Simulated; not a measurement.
# CoO: parallel and opposed starts, part 2 of 2

A self-consistent run ends on one state, which hangs on the start. Several orders of CoO are therefore started and their energies compared.

Plane-wave spin-polarised DFT; first run at PBEsol with U = 3.5 eV on Co d; each input names its own settings.

So far, largest site moment (μB): step 2 (start 1: ferro +) 2.60; step 3 (order 2, typed as antiferro q=(0,1/2,1/2) +−) 2.59; step 4 (run 3 (antiferro q=(0,0,1/2) +−)) 2.53.

### Step 5. Start 4: ferro +

Level of this step: PBEsol with U = 3.5 eV on Co d; plane-wave spin-polarised DFT, collinear, default PAW files, self-consistent single point.

An open shell under U can end in several orbital states, so this order is run again from the occupation matrices of the lowest run so far.

input.yaml reads:

```yaml
crystal:
  lattice:
    - [0.0, 2.1315, 2.1315]
    - [2.1315, 0.0, 2.1315]
    - [2.1315, 2.1315, 0.0]
  atoms:
    - { symbol: Co, position: [0.0, 0.0, 0.0], spin: 3.0 }
    - { symbol: O, position: [0.5, 0.5, 0.5] }
magnetization:
  spin_polarized: true
kpoints:
  mp_grid: { grid: [10, 10, 10] }
hamiltonian:
  xc: pbesol
  hubbard:
    occupation_matrices:
      a0_more:
        matrix:
          - [0.9915, 0.0, 0.0, 0.0, -0.0003]
          - [0.0, 0.9971, 0.0004, 0.0003, -0.0005]
          - [0.0, 0.0004, 0.9971, -0.0003, -0.0005]
          - [0.0, 0.0003, -0.0003, 0.9916, 0.0]
          - [-0.0003, -0.0005, -0.0005, 0.0, 0.997]
      a0_less:
        matrix:
          - [0.181, -0.0624, -0.0624, 0.0, -0.1188]
          - [-0.0624, 0.6704, -0.2923, -0.1068, 0.3096]
          - [-0.0624, -0.2923, 0.6704, 0.1068, 0.3096]
          - [0.0, -0.1068, 0.1068, 0.184, 0.0]
          - [-0.1188, 0.3096, 0.3096, 0.0, 0.6356]
    sites:
      - { site: 0, l: d, u_eff: 3.5, starting_ns: [{ spin: up, occupation_matrix: a0_more }, { spin: down, occupation_matrix: a0_less }] }
scf:
  occupations: { method: fermi_dirac, width: 0.05 }
  lower_state_search: "off"
checkpoint:
  write: ground.run
  compress: false
  write_wavefunctions: false
  write_every: 100000
```

Started as:

```bash
$ dft run input.yaml --threads 4 --pin off --max-ram 8192MiB --backend cpu --events-out ev --progress --plain --runs-dir out
```

Numbers of over 12 decimals in the logs are rounded to 6 here.

The log of the run:

```text
[...]
Crystal: 2 atoms, lattice volume = 19.368 Å³
Basis set: ecut = 420 eV, 339 PW (Γ)
Bands: 17, of which v1, the nominal top of the filled ones, is band 12 counted from 1 (11 counted from 0)
Symmetry: 4 space group operations
k-points: 282 of 1000
[...]
Starting moments: Σ|m| = 3 μB on 1 of 2 sites
[...]
Free energy (F): -5651.386497 eV
[...]
Internal energy: -5651.386497 eV  (E = F + TS)
E sigma→0 (E₀):  -5651.386497 eV
Entropy (-TS):   -0.000000 eV (-0.000 meV/atom)
Fermi energy:    13.920931 eV
[...]
--- Specified on-site occupations, and those of the state reported ---
  electrons in the specified blocks: 7.3157 specified, 7.2870 found
[...]
Occupation matrices written to <dir>
[key lines of the parts left out:]
SCF converged after 15 iterations
Magnetization: 3.0000 μB (13.0000 up, 10.0000 down)
```

It took 4.2 s on 4 threads of Arm Neoverse V2, shared host; peak memory 0.44 GiB.

The run ends ferromagnetic, with moments up to 2.60 μB.

It ends on the same state as the earlier run of this order.

### Step 6. Run 5 (antiferro q=(0,1/2,1/2) +−)

The same order again, its shells started from the orbital state of the lowest run.

Changes to input.yaml since step 5:

```diff
@@ -3,6 +3,8 @@
     - [0.0, 2.1315, 2.1315]
-    - [2.1315, 0.0, 2.1315]
-    - [2.1315, 2.1315, 0.0]
+    - [4.263, 0.0, 4.263]
+    - [4.263, 2.1315, 2.1315]
   atoms:
     - { symbol: Co, position: [0.0, 0.0, 0.0], spin: 3.0 }
+    - { symbol: Co, position: [0.0, 0.5, 0.0], spin: -3.0 }
+    - { symbol: O, position: [0.5, 0.0, 0.5] }
     - { symbol: O, position: [0.5, 0.5, 0.5] }
@@ -11,3 +13,3 @@
 kpoints:
-  mp_grid: { grid: [10, 10, 10] }
+  mp_grid: { grid: [10, 5, 10] }
 hamiltonian:
@@ -32,2 +34,3 @@
       - { site: 0, l: d, u_eff: 3.5, starting_ns: [{ spin: up, occupation_matrix: a0_more }, { spin: down, occupation_matrix: a0_less }] }
+      - { site: 1, l: d, u_eff: 3.5, starting_ns: [{ spin: up, occupation_matrix: a0_less }, { spin: down, occupation_matrix: a0_more }] }
 scf:
```

The log of the run:

```text
[...]
Crystal: 4 atoms, lattice volume = 38.736 Å³
Basis set: ecut = 420 eV, 727 PW (Γ), FFT grids on a1, a2−a3, −a1+a3
Bands: 32, of which v1, the nominal top of the filled ones, is band 23 counted from 1 (22 counted from 0)
Symmetry: 2 space group operations
k-points: 252 of 500
[...]
Starting moments: Σ|m| = 6 μB on 2 of 4 sites
[...]
Free energy (F): -11302.734346 eV
[...]
Internal energy: -11302.734346 eV  (E = F + TS)
E sigma→0 (E₀):  -11302.734346 eV
Entropy (-TS):   -0.000000 eV (-0.000 meV/atom)
Fermi energy:    14.119531 eV
[...]
--- Specified on-site occupations, and those of the state reported ---
  electrons in the specified blocks: 14.6314 specified, 14.5637 found
[...]
Occupation matrices written to <dir>
[key lines of the parts left out:]
SCF converged after 16 iterations
Magnetization: 0.0000 μB (23.0000 up, 23.0000 down)
```

The job ended after 7.2 s (4 threads; peak memory 0.7 GiB).

The run ends antiferromagnetic, with moments up to 2.59 μB, 9.66 meV an atom above the first run in free energy.

It ends on the same state as the earlier run of this order.

### Step 7. Energies of the orders

Lowest of the starts tried; no proof of the ground state. Ranking, by row:

| typed order | final state | order kept | energy over the lowest (meV an atom) | energy (meV a magnetic atom) | largest moment (μB) | net moment (μB a cell) | atoms |
| --- | --- | --- | --- | --- | --- | --- | --- |
| antiferro q=(0,0,1/2) +- | antiferromagnetic | yes | 0 | 0 | 2.526 | 0 | 4 |
| ferro + | ferromagnetic | yes | 44.64 | 89.28 | 2.596 | 3 | 2 |
| antiferro q=(0,1/2,1/2) +- | antiferromagnetic | yes | 54.3 | 108.6 | 2.589 | 0 | 4 |

### Step 8. Do the couplings give these energies?

Couplings from a run on the lowest state (constrained moments), the nearest shells, then any above a tenth of the largest J:

| pair | distance (Å) | mean J (meV) | range within the shell (meV) |
| --- | --- | --- | --- |
| Co–Co | 3.01 | 1.16 | 1.7 |
| Co–Co | 4.26 | -7.45 | 0.10 |
| Co–Co | 5.22 | 0.0143 | 0.051 |
| Co–Co | 6.03 | -0.121 | 0.011 |
| Co–Co | 6.74 | -0.0379 | 0.053 |
| Co–Co | 7.38 | -0.00349 | 0 |
| Co–Co | 7.98 | -0.00119 | 0 |
| Co–Co | 8.53 | 0.148 | 0 |

With E = −Σ J e·e over ordered pairs, summed pair by pair out to 9.04 Å, the orders cost (meV a magnetic atom):

```csv
typed order,self-consistent,from the couplings
"antiferro q=(0,0,1/2) +-",0.0,0.0
ferro +,89.3,75.1
"antiferro q=(0,1/2,1/2) +-",108.6,92.9
```

### Step 9. Results

```json
{
  "lowest state found": "antiferromagnetic (typed antiferro q=(0,0,1/2) +−)",
  "largest site moment in that state": "2.53 μB",
  "net moment a cell in that state": "0 μB",
  "next state": "ferromagnetic, 89.3 meV a magnetic atom higher"
}
```

**Reading.** Of the runs that finished, the antiferromagnetic state from the start «antiferro q=(0,0,1/2) +−» lies lowest, with moments up to 2.53 μB, 89 meV a magnetic atom below the next, a ferromagnetic state. The moments on Co change by no more than 3 % between the orders, so they keep their size. A coupling run on the lowest state with moments reads a negative rotation (-18 meV a cell at q = (-0.50, -0.50, 0.00) of its cell, a point of a coarse mesh), so another order, collinear or not, may lie lower; for orders in the ranking the self-consistent energies outweigh this reading. The couplings rank the orders as the self-consistent runs do; the largest miss is 15.7 meV, on an order at 109 meV.

What this leaves open: Only 3 distinct end states were reached, which is no proof of the ground state: further patterns and wavevectors are not in the ranking. The cell is a database entry; whether it is the phase that this substance takes at low temperature was not checked, so the results belong to this structure alone. The program's own search for lower states was off in the run that this rests on.

[Logs and program files are shortened in this print: banners, set-up blocks, solver, clock and traceback lines can be left out without a mark of their own.]

[Logs are printed without paths, hosts, clocks, repeated set-up lines and the standing remarks that a program may print on its own settings, such as how far it seeks lower states.]

[Hosts, paths, dates, database ids (printed as entryN), source tags and the programs' standing remarks are cut or masked in the printed files.]

[Where a cell is said to come from a database of computed structures, the database is the Materials Project.]
